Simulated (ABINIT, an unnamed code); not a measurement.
# CsCaH3 (Pm-3m): response to strain, field and displacements

Aim: elastic and dielectric response of CsCaH3 (Pm-3m).

Main program and level: ABINIT 10.8.3; DFT LDA, scalar-relativistic, plane waves, PseudoDojo norm-conserving pseudopotentials.

### Step 1. Set-up

The structure is cubic, space group Pm-3m (No. 221). The conventional cell has a = 4.468 Å, b = 4.468 Å, c = 4.468 Å, α = 90.00°, β = 90.00°, γ = 90.00°. Cs has 12 H at 3.16 Å nearest. Nearest to Ca lie 6 H at 2.23 Å. Nearest to H lie 2 Ca at 2.23 Å and 8 H at 3.16 Å and 4 Cs at 3.16 Å. Farther neighbours are not listed.

### Step 2. Relaxing the cell and atoms

The harmonic expansion needs vanishing forces, and a free crystal bears no stress, so cell and atoms are brought to rest. Stress is more sensitive to the basis than forces are: the last 3 Ha under the cutoff are smoothed with ecutsm.

The starting cell comes from a relaxation made beforehand in the unnamed code (LDA, PseudoDojo NC).

relax.abi reads:

```
# relaxation
ionmov 2
optcell 2
dilatmx 1.08
ntime 40
tolmxf 1.0d-05
tolvrs 1.0d-14
prtwf 0
prtden 0
chksymtnons 0

# basis, mesh and filling
ecut 39.0
ecutsm 3.0
ngkpt 4 4 4
nshiftk 1
shiftk 0.0 0.0 0.0
istwfk *1
occopt 1
nband 11
nstep 100
diemac 9.0
prtebands 0
prtgsr 0
useylm 1

# cell and atoms
acell 3*1.0 Angstrom
rprim 
    4.467702543 0.0 0.0
    0.0 4.467702543 0.0
    0.0 0.0 4.467702543
ntypat 3
znucl 55 20 1
natom 5
typat 1 2 3 3 3
xred 
    0.0 0.0 0.0
    0.5 0.5 0.5
    0.5 0.0 0.5
    0.0 0.5 0.5
    0.5 0.5 0.0
pp_dirpath "./pseudo"
pseudos "Cs.upf, Ca.upf, H.upf"
```

On the command line:

```console
OMP_NUM_THREADS=1 mpirun -n 4 abinit relax.abi > relax.log
```

Numbers of over 12 decimals in the logs are rounded to 6 here.

relax.abo, the main output file:

```text
[banners, grids, parts of the stress and lines that vanish by symmetry left out]
- input  file    -> relax.abi
- output file    -> relax.abo
- root for input  files -> relaxi
[...]
Symmetries : space group Pm -3 m (#221); Bravais cP (primitive cubic)
[...]
mpw =        8858          nfft =      157464          nkpt =          10
[...]
== DATASET  1 ==================================================================
[...]
cutoff_energies: {ecut:  39.0, pawecutdg:  -1.0, }
[...]
ETOT  1  -63.847388983576    -6.385E+01 3.599E-02 5.248E+02
 ETOT  2  -63.916192108312    -6.880E-02 1.068E-04 3.071E+01
 ETOT  3  -63.918125082503    -1.933E-03 6.593E-05 3.252E+00
 ETOT  4  -63.918255580606    -1.305E-04 4.308E-06 7.214E-02
 ETOT  5  -63.918262705581    -7.125E-06 2.591E-07 3.674E-03
[...]
At SCF step   13       vres2   =  9.62E-16 < tolvrs=  1.00E-14 =>converged.
[...]
sigma(1 1)=  1.96551523E-07  sigma(3 2)=  0.00000000E+00
  sigma(2 2)=  1.96551523E-07  sigma(3 1)=  0.00000000E+00
  sigma(3 3)=  1.96551523E-07  sigma(2 1)=  0.00000000E+00
[...]
convergence: {deltae:  2.451E-12, res2:  9.617E-16, residm:  2.759E-16, diffor: null, }
etotal    :  -6.39182631E+01
[...]
ETOT  1  -63.918263083208    -6.392E+01 4.315E-11 2.757E-05
[...]
At SCF step    8       vres2   =  1.30E-15 < tolvrs=  1.00E-14 =>converged.
[...]
sigma(1 1)=  1.79524419E-07  sigma(3 2)=  0.00000000E+00
  sigma(2 2)=  1.79524419E-07  sigma(3 1)=  0.00000000E+00
  sigma(3 3)=  1.79524419E-07  sigma(2 1)=  0.00000000E+00
[...]
convergence: {deltae: -2.615E-12, res2:  1.302E-15, residm:  5.373E-19, diffor: null, }
etotal    :  -6.39182631E+01
[...]
ETOT  1  -63.918262903056    -6.392E+01 6.350E-03 3.065E-03
[...]
ETOT  9  -63.918263095190    -2.188E-12 7.150E-17 2.637E-14
 ETOT 10  -63.918263095186     4.064E-12 4.000E-18 1.385E-15
 At SCF step   10       vres2   =  1.39E-15 < tolvrs=  1.00E-14 =>converged.
[...]
sigma(1 1)= -2.58529999E-11  sigma(3 2)=  0.00000000E+00
  sigma(2 2)= -2.58530003E-11  sigma(3 1)=  0.00000000E+00
  sigma(3 3)= -2.58529999E-11  sigma(2 1)=  0.00000000E+00
[...]
convergence: {deltae:  4.064E-12, res2:  1.385E-15, residm:  4.000E-18, diffor: null, }
etotal    :  -6.39182631E+01
[...]
At Broyd/MD step   3, gradients are converged :
[...]
sigma(1 1)= -2.58529999E-11  sigma(3 2)=  0.00000000E+00
  sigma(2 2)= -2.58530003E-11  sigma(3 1)=  0.00000000E+00
  sigma(3 3)= -2.58529999E-11  sigma(2 1)=  0.00000000E+00
[...]
- sigma(1 1)= -7.60621516E-07  sigma(3 2)=  0.00000000E+00
- sigma(2 2)= -7.60621529E-07  sigma(3 1)=  0.00000000E+00
- sigma(3 3)= -7.60621516E-07  sigma(2 1)=  0.00000000E+00
[...]
fcart     -0.0000000000E+00 -0.0000000000E+00 -0.0000000000E+00
           strten     -2.5852999862E-11 -2.5853000296E-11 -2.5852999862E-11
================================================================================

[key lines of the parts left out:]
pressure_GPa:   7.6062E-07
Total energy (etotal) [Ha]= -6.39182630951864E+01
```

The job ended after 34 s (4 MPI ranks of Intel Xeon 6975P-C (Granite Rapids), shared host; 2.3 min of CPU time).

Little changed from the start: no atom moved by 0.005 Å and no cell edge by 0.1 %.

This step gave:

| Item | Value |
| --- | --- |
| volume per atom | 17.83 Å³ |
| pressure | 7.61e-7 GPa |

### Step 3. Self-consistent run for the response

First-order wavefunctions inherit every error of the ground state, hence the very tight tolvrs. The mesh is shifted off Γ, since shifted meshes converge sums over the zone faster. ecutsm smooths the kinetic energy at the cutoff, which the strain response needs since the basis changes with the cell.

gs.abi reads:

```
# ground state
tolvrs 1.0d-16
prtden 1
prtwf 1

# basis, mesh and filling
ecut 39.0
ecutsm 3.0
ngkpt 4 4 4
nshiftk 1
shiftk 0.5 0.5 0.5
istwfk *1
occopt 1
nband 11
nstep 100
diemac 9.0
prtebands 0
prtgsr 0
useylm 1

# cell and atoms
acell 3*1.0 Angstrom
rprim 
    4.467398502 0.0 0.0
    0.0 4.467398502 0.0
    0.0 0.0 4.467398502
ntypat 3
znucl 55 20 1
natom 5
typat 1 2 3 3 3
xred 
    0.0 0.0 0.0
    0.5 0.5 0.5
    0.5 0.0 0.5
    0.0 0.5 0.5
    0.5 0.5 0.0
pp_dirpath "./pseudo"
pseudos "Cs.upf, Ca.upf, H.upf"
```

On the command line:

```console
OMP_NUM_THREADS=1 mpirun -n 4 abinit gs.abi > gs.log
```

gs.abo, the main output file:

```text
[banners, grids, parts of the stress and lines that vanish by symmetry left out]
- input  file    -> gs.abi
- output file    -> gs.abo
- root for input  files -> gsi
[...]
Symmetries : space group Pm -3 m (#221); Bravais cP (primitive cubic)
[...]
mpw =        7016          nfft =      110592          nkpt =           4
[...]
== DATASET  1 ==================================================================
[...]
cutoff_energies: {ecut:  39.0, pawecutdg:  -1.0, }
[...]
ETOT  1  -63.837020135590    -6.384E+01 1.495E-01 3.366E+02
 ETOT  2  -63.916072823318    -7.905E-02 1.197E-04 2.710E+01
 ETOT  3  -63.918140995573    -2.068E-03 6.336E-05 2.625E+00
 ETOT  4  -63.918298569279    -1.576E-04 3.744E-06 4.556E-02
 ETOT  5  -63.918306185691    -7.616E-06 2.532E-07 2.841E-03
[...]
ETOT 15  -63.918306674361    -3.219E-12 2.206E-19 1.210E-16
 ETOT 16  -63.918306674361    -8.527E-14 1.389E-20 2.001E-18
 At SCF step   16       vres2   =  2.00E-18 < tolvrs=  1.00E-16 =>converged.
[...]
sigma(1 1)=  3.67904939E-07  sigma(3 2)=  0.00000000E+00
  sigma(2 2)=  3.67904939E-07  sigma(3 1)=  0.00000000E+00
  sigma(3 3)=  3.67904939E-07  sigma(2 1)=  0.00000000E+00
[...]
convergence: {deltae: -8.527E-14, res2:  2.001E-18, residm:  1.389E-20, diffor: null, }
etotal    :  -6.39183067E+01
[...]
sigma(1 1)=  3.67904939E-07  sigma(3 2)=  0.00000000E+00
  sigma(2 2)=  3.67904939E-07  sigma(3 1)=  0.00000000E+00
  sigma(3 3)=  3.67904939E-07  sigma(2 1)=  0.00000000E+00
[...]
- sigma(1 1)=  1.08241370E-02  sigma(3 2)=  0.00000000E+00
- sigma(2 2)=  1.08241370E-02  sigma(3 1)=  0.00000000E+00
- sigma(3 3)=  1.08241370E-02  sigma(2 1)=  0.00000000E+00
[...]
fcart     -0.0000000000E+00 -0.0000000000E+00 -0.0000000000E+00
           strten      3.6790493927E-07  3.6790493927E-07  3.6790493927E-07
================================================================================

[key lines of the parts left out:]
pressure_GPa:  -1.0824E-02
```

Run time: 4.8 s. Hardware: 4 MPI ranks; 18 s of CPU time.

Numbers from this step:

| Property | Result |
| --- | --- |
| pressure | -0.01082 GPa |

The cell stands at -0.011 GPa, close enough for phonons.

### Step 4. The gap at rest

Empty bands on the ground state's density check that the gap assumed so far is there in this cell.

gap.abi reads:

```
# empty bands on the ground state's density
iscf -2
getden_filepath "gso_DEN"
tolwfr 1.0d-12
nbdbuf 2
prtwf 0

# basis, mesh and filling
ecut 39.0
ecutsm 3.0
ngkpt 4 4 4
nshiftk 1
shiftk 0.0 0.0 0.0
istwfk *1
occopt 1
nband 15
nstep 100
diemac 9.0
prtebands 0
prtgsr 0
useylm 1

# cell and atoms
acell 3*1.0 Angstrom
rprim 
    4.467398502 0.0 0.0
    0.0 4.467398502 0.0
    0.0 0.0 4.467398502
ntypat 3
znucl 55 20 1
natom 5
typat 1 2 3 3 3
xred 
    0.0 0.0 0.0
    0.5 0.5 0.5
    0.5 0.0 0.5
    0.0 0.5 0.5
    0.5 0.5 0.0
pp_dirpath "./pseudo"
pseudos "Cs.upf, Ca.upf, H.upf"
```

On the command line:

```console
OMP_NUM_THREADS=1 mpirun -n 4 abinit gap.abi > gap.log
```

gap.abo, the main output file:

```text
[banners, grids, parts of the stress and lines that vanish by symmetry left out]
- input  file    -> gap.abi
- output file    -> gap.abo
- root for input  files -> gapi
[...]
Symmetries : space group Pm -3 m (#221); Bravais cP (primitive cubic)
[...]
mpw =        7088          nfft =      110592          nkpt =          10
[...]
== DATASET  1 ==================================================================
[...]
cutoff_energies: {ecut:  39.0, pawecutdg:  -1.0, }
[...]
-outvars: echo values of variables after computation
            acell      1.8897261259E+00  1.8897261259E+00  1.8897261259E+00 Bohr
================================================================================
```

Wall time 9.9 s (4 MPI ranks).

Read from the output:

```
gap on the k-mesh : 2.668 eV
```

In this cell the gap on the mesh is 2.7 eV, direct, so fixed occupations hold.

### Step 5. Zone-centre response

The derivative of the wavefunctions by k comes first, since the response to a field is built on it; then the field and the displacements that symmetry doesn't supply are solved at q = 0. Strain perturbations add the elastic tensor; with an inversion centre the piezoelectric one vanishes.

It reads the wavefunctions written in step 3.

dfpt_gamma.abi reads:

```
ndtset 2

# common to the responses
getwfk_filepath "gso_WFK"
kptopt 2
nqpt 1
qpt 0.0 0.0 0.0
asr 0
chneut 0

# d/dk
rfelfd1 2
rfdir1 1 1 1
iscf1 -3
tolwfr1 1.0d-20

# displacements, field, strain
rfphon2 1
rfatpol2 1 5
rfdir2 1 1 1
rfelfd2 3
getddk2 1
rfstrs2 3
tolvrs2 1.0d-10
prtwf2 0

# basis, mesh and filling
ecut 39.0
ecutsm 3.0
ngkpt 4 4 4
nshiftk 1
shiftk 0.5 0.5 0.5
istwfk *1
occopt 1
nband 11
nstep 100
diemac 9.0
prtebands 0
prtgsr 0
useylm 1

# cell and atoms
acell 3*1.0 Angstrom
rprim 
    4.467398502 0.0 0.0
    0.0 4.467398502 0.0
    0.0 0.0 4.467398502
ntypat 3
znucl 55 20 1
natom 5
typat 1 2 3 3 3
xred 
    0.0 0.0 0.0
    0.5 0.5 0.5
    0.5 0.0 0.5
    0.0 0.5 0.5
    0.5 0.5 0.0
pp_dirpath "./pseudo"
pseudos "Cs.upf, Ca.upf, H.upf"
```

On the command line:

```console
OMP_NUM_THREADS=1 mpirun -n 4 abinit dfpt_gamma.abi > dfpt_gamma.log
```

dfpt_gamma.abo, the main output file:

```text
[banners, grids, parts of the stress and lines that vanish by symmetry left out]
- input  file    -> dfpt_gamma.abi
- output file    -> dfpt_gamma.abo
- root for input  files -> dfpt_gammai
[...]
DATASET    1 : space group Pm -3 m (#221); Bravais cP (primitive cubic)
[...]
nfft =      110592          nkpt =          32
[...]
DATASET    2 : space group Pm -3 m (#221); Bravais cP (primitive cubic)
[...]
nfft =      110592          nkpt =          32
[...]
== DATASET  1 ==================================================================
[...]
cutoff_energies: {ecut:  39.0, pawecutdg:  -1.0, }
[...]
-  1.00000   1.00000  180309                  znucl, zion, pspdat
[...]
Perturbation : derivative vs k along direction   1
[...]
-ETOT  1  -12.183462099990     -1.218E+01 6.159E-02 0.000E+00
 ETOT  2  -12.256920979312     -7.346E-02 3.884E-03 0.000E+00
 ETOT  3  -12.259176886337     -2.256E-03 1.594E-04 0.000E+00
 ETOT  4  -12.259286982985     -1.101E-04 1.098E-05 0.000E+00
 ETOT  5  -12.259293100903     -6.118E-06 5.471E-07 0.000E+00
[...]
At SCF step   18   max residual=  9.76E-21 < tolwfr=  1.00E-20 =>converged.
[...]
Perturbation : derivative vs k along direction   2
[...]
-ETOT  1  -12.182671888134     -1.218E+01 6.159E-02 0.000E+00
[...]
At SCF step   18   max residual=  9.65E-21 < tolwfr=  1.00E-20 =>converged.
[...]
Perturbation : derivative vs k along direction   3
[...]
-ETOT  1  -12.183462151459     -1.218E+01 6.159E-02 0.000E+00
[...]
At SCF step   18   max residual=  9.76E-21 < tolwfr=  1.00E-20 =>converged.
[...]
1        1       1.0472178784   -0.0000000000
     1        2       0.0000000000    0.0000000000
     1        3       0.0000000000    0.0000000000
     2        1       0.0000000000    0.0000000000
     2        2       1.0472178784   -0.0000000000
     2        3       0.0000000000    0.0000000000
     3        1       0.0000000000    0.0000000000
     3        2       0.0000000000    0.0000000000
     3        3       1.0472178784   -0.0000000000
[...]
== DATASET  2 ==================================================================
[...]
cutoff_energies: {ecut:  39.0, pawecutdg:  -1.0, }
[...]
Perturbation : displacement of atom   1   along direction   1
[...]
-ETOT  1   1.591538     -6.880E+02 1.636E+00 9.723E+01
[...]
At SCF step   10       vres2   =  1.21E-11 < tolvrs=  1.00E-10 =>converged.
[...]
Perturbation : displacement of atom   2   along direction   1
[...]
-ETOT  1   8.403717     -3.219E+03 1.180E+01 5.551E+02
[...]
At SCF step   11       vres2   =  1.89E-11 < tolvrs=  1.00E-10 =>converged.
[...]
Perturbation : displacement of atom   3   along direction   1
[...]
-ETOT  1   1.132677     -7.102E+01 8.444E-02 2.397E+03
[...]
At SCF step   11       vres2   =  5.40E-12 < tolvrs=  1.00E-10 =>converged.
[...]
Perturbation : displacement of atom   3   along direction   2
[...]
-ETOT  1   4.233811     -7.233E+01 1.572E-01 3.425E+03
[...]
At SCF step   10       vres2   =  3.08E-11 < tolvrs=  1.00E-10 =>converged.
[...]
Perturbation : homogeneous electric field along direction   1
[...]
-ETOT  1  -70.389452876528     -7.039E+01 1.596E+00 9.305E+03
[...]
-ETOT  1   9.508246     -4.446E+01 3.093E+00 2.602E+04
[...]
-ETOT  1   9.509862     -4.446E+01 1.515E+00 2.603E+04
[...]
-ETOT  1   9.508246     -4.446E+01 3.093E+00 2.602E+04
[...]
-ETOT  1   1.496935     -2.464E+01 1.475E+00 3.632E+03
[...]
-ETOT  1   1.498453     -2.464E+01 1.475E+00 3.634E+03
[...]
At SCF step   11       vres2   =  3.34E-13 < tolvrs=  1.00E-10 =>converged.
[...]
-ETOT  1   1.496935     -2.464E+01 1.475E+00 3.632E+03
[...]
ETOT 10  0.429895     -1.827E-11 3.458E-12 3.478E-10
 ETOT 11  0.429895     -1.382E-12 1.717E-13 3.207E-13
 At SCF step   11       vres2   =  3.21E-13 < tolvrs=  1.00E-10 =>converged.
[...]
Dielectric tensor, in cartesian coordinates,
[...]
1    7   1    7         3.8469654077        -0.0000000000
   1    7   2    7        -0.0000000000        -0.0000000000
   1    7   3    7        -0.0000000000        -0.0000000000
   2    7   1    7        -0.0000000000        -0.0000000000
   2    7   2    7         3.8469654077        -0.0000000000
   2    7   3    7        -0.0000000000        -0.0000000000
   3    7   1    7        -0.0000000000        -0.0000000000
   3    7   2    7        -0.0000000000        -0.0000000000
   3    7   3    7         3.8469654077        -0.0000000000
  Effective charges, in cartesian coordinates,
[...]
1    1   1    7         1.0891612130         0.0000000000
   2    1   1    7         0.0000000000         0.0000000000
   3    1   1    7         0.0000000000         0.0000000000
   1    2   1    7         1.9265006111         0.0000000000
   2    2   1    7         0.0000000000         0.0000000000
[...]
Effective charges, in cartesian coordinates,
[...]
Rigid-atom elastic tensor , in cartesian coordinates,
[...]
2    3   1    9         0.0000000000         0.0000000000
   2    3   2    9        -0.0000000000         0.0000000000
   2    3   3    9        -0.0000000000         0.0000000000
   3    3   1    8        -0.0000000000         0.0000000000
   3    3   2    8         0.0000000000         0.0000000000
   3    3   3    8        -0.0000000000         0.0000000000
[...]
Rigid-atom proper piezoelectric tensor, in cartesian coordinates,
[...]
3    7   2    9         0.0000000000         0.0000000000
   3    7   3    9         0.0000000000         0.0000000000
  Phonon wavevector (reduced coordinates) :  0.00000  0.00000  0.00000
 Phonon energies in Hartree :
[...]
Phonon frequencies in cm-1    :
-  7.362969E-01  7.362971E-01  7.362975E-01  1.174226E+02  1.174226E+02
-  1.174226E+02  4.353559E+02  4.353559E+02  4.353559E+02  4.637243E+02
-  4.637243E+02  4.637243E+02  1.110172E+03  1.110172E+03  1.110172E+03
  Phonon at Gamma, with non-analyticity in the
[...]
Phonon energies in Hartree :
[...]
Phonon frequencies in cm-1    :
-  7.362969E-01  7.362971E-01  7.363456E-01  1.174226E+02  1.174226E+02
[...]
Phonon at Gamma, with non-analyticity in the
[...]
Phonon energies in Hartree :
[...]
Phonon frequencies in cm-1    :
[...]
Phonon at Gamma, with non-analyticity in the
[...]
Phonon energies in Hartree :
[...]
Phonon frequencies in cm-1    :
[...]
-  1.180882E+02  4.353559E+02  4.353559E+02  4.353559E+02  4.637243E+02
-  4.637243E+02  6.825698E+02  1.110172E+03  1.110172E+03  1.195395E+03
[...]
fcart2     0.0000000000E+00  0.0000000000E+00  0.0000000000E+00
           strten2     0.0000000000E+00  0.0000000000E+00  0.0000000000E+00
================================================================================
```

It took 2 min on 4 MPI ranks.

Numbers from this step:

```
miss of the charge sum rule                                       : 4.39e-4 e
largest acoustic frequency at the zone centre before the sum rule : 0.74 cm⁻¹
highest optical zone-centre mode (no LO-TO term)                  : 1110 cm⁻¹
lowest optical zone-centre mode                                   : 117.4 cm⁻¹
mean high-frequency dielectric constant                           : 3.847
largest Born charge in size (third of the trace)                  : 1.927 e
```

Born charge (rows field, columns displacement), before the sum rule (e), principal values of the symmetric part by kind of site:

```tsv
atom	atoms with these values	low	middle	high	mean
Cs1	1	1.09	1.09	1.09	1.09
Ca2	1	1.93	1.93	1.93	1.93
H3	3	-1.09	-0.96	-0.96	-1.01
```

In full for H3:

```
-0.96  0.00  0.00
 0.00 -1.09  0.00
 0.00  0.00 -0.96
```

High-frequency dielectric tensor:

```
3.85 0.00 0.00
0.00 3.85 0.00
0.00 0.00 3.85
```

The acoustic modes at Γ come out as far as 0.7 cm⁻¹ from zero, where they should vanish, a small numerical error; the Born charges miss their sum rule by 4.4e-4 e, which is good.

(Continued in part 2 of 3.)

[Host names and launcher messages were left out of these logs when they were recorded.]

[Logs are printed without paths, hosts, clocks, repeated set-up lines and the standing remarks that a program may print on its own settings, such as how far it seeks lower states.]

[Hosts, paths, dates, database ids (printed as entryN), source tags and the programs' standing remarks are cut or masked in the printed files.]
